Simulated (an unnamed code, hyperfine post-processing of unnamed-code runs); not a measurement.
# From spin density to shift: 1H in Mn(OH)2 (Pyrochroite)

A spin-polarised calculation (DFT, PBEsol+U, plane-wave PAW, default files (PAW set soft_2), collinear spin, scalar-relativistic; the unnamed code) with all Mn moments parallel (S = 2.5 each) puts a spin density ρ↑ − ρ↓ of 0.03075 e/Å³, counted along the moments, at one H nucleus (3 Mn through links of 120° (3)). Take g = 2, spin-only moments and Θ = 0 K (a pure Curie law); γ/2π of 1H is 42.5775 MHz/T.

**Task.** Find the contact field, the hyperfine constant and the contact shift at 330 K and 270 K, supposing that the crystal is a paramagnet with these local moments at both.

1. A spin density ρ_s carries a moment density μB ρ_s, and the contact field is B_c = (2μ₀/3) μB ρ_s. For 1 e/Å³ that is 7.769 T, so B_c = 0.2389 T.

2. With H = A S·I summed over the ions, A = γB_c/(2πS) = 42.5775 × 0.2389 / 2.5 = 4.07 MHz.

3. In a field B0 the paramagnet reaches only a fraction of saturation, M/M_sat = g μB (S + 1) B0 / [3 k_B (T − Θ)]. At 330 K this is 4.7495e-03 per tesla, or 1.12 % at 2.35 T.

4. The shift is that fraction of B_c over B0, so B0 drops out: δ = 0.2389 × 4.7495e-03 × 10⁶ = 1130 ppm at 330 K.

5. At 270 K it scales by (330 − Θ)/(270 − Θ) = 1.222, to 1390 ppm.

6. The sign says that the spin at the nucleus is parallel to the Mn moments, as where half-filled orbitals delocalise onto the site. Over this level and the 2 others of the session's ladder with the same moment and an open gap (any hybrids aside), the field runs from 0.224 to 0.302 T. Spin flips in this cell gave a rough Θ of -59 K, not relied on, which would scale the first shift by 0.85. The flip reverses only 4 of the 6 nearest couplings; if all are alike and farther ones are small, Θ would be near -88 K, and at 330 K every shift would be 0.79 times the value at Θ = 0. Orbital and pseudocontact parts are not included.

The run (unnamed code, SCF and fields at the nuclei, PBEsol+U, spin-polarised, MnH2O2, 10 atoms, k-mesh 8×8×6, cutoff 420 eV) took 20 s on 4 threads of Arm Neoverse V1, shared host.

[Hosts, paths, dates, database ids (printed as entryN), source tags and the programs' standing remarks are cut or masked in the printed files.]
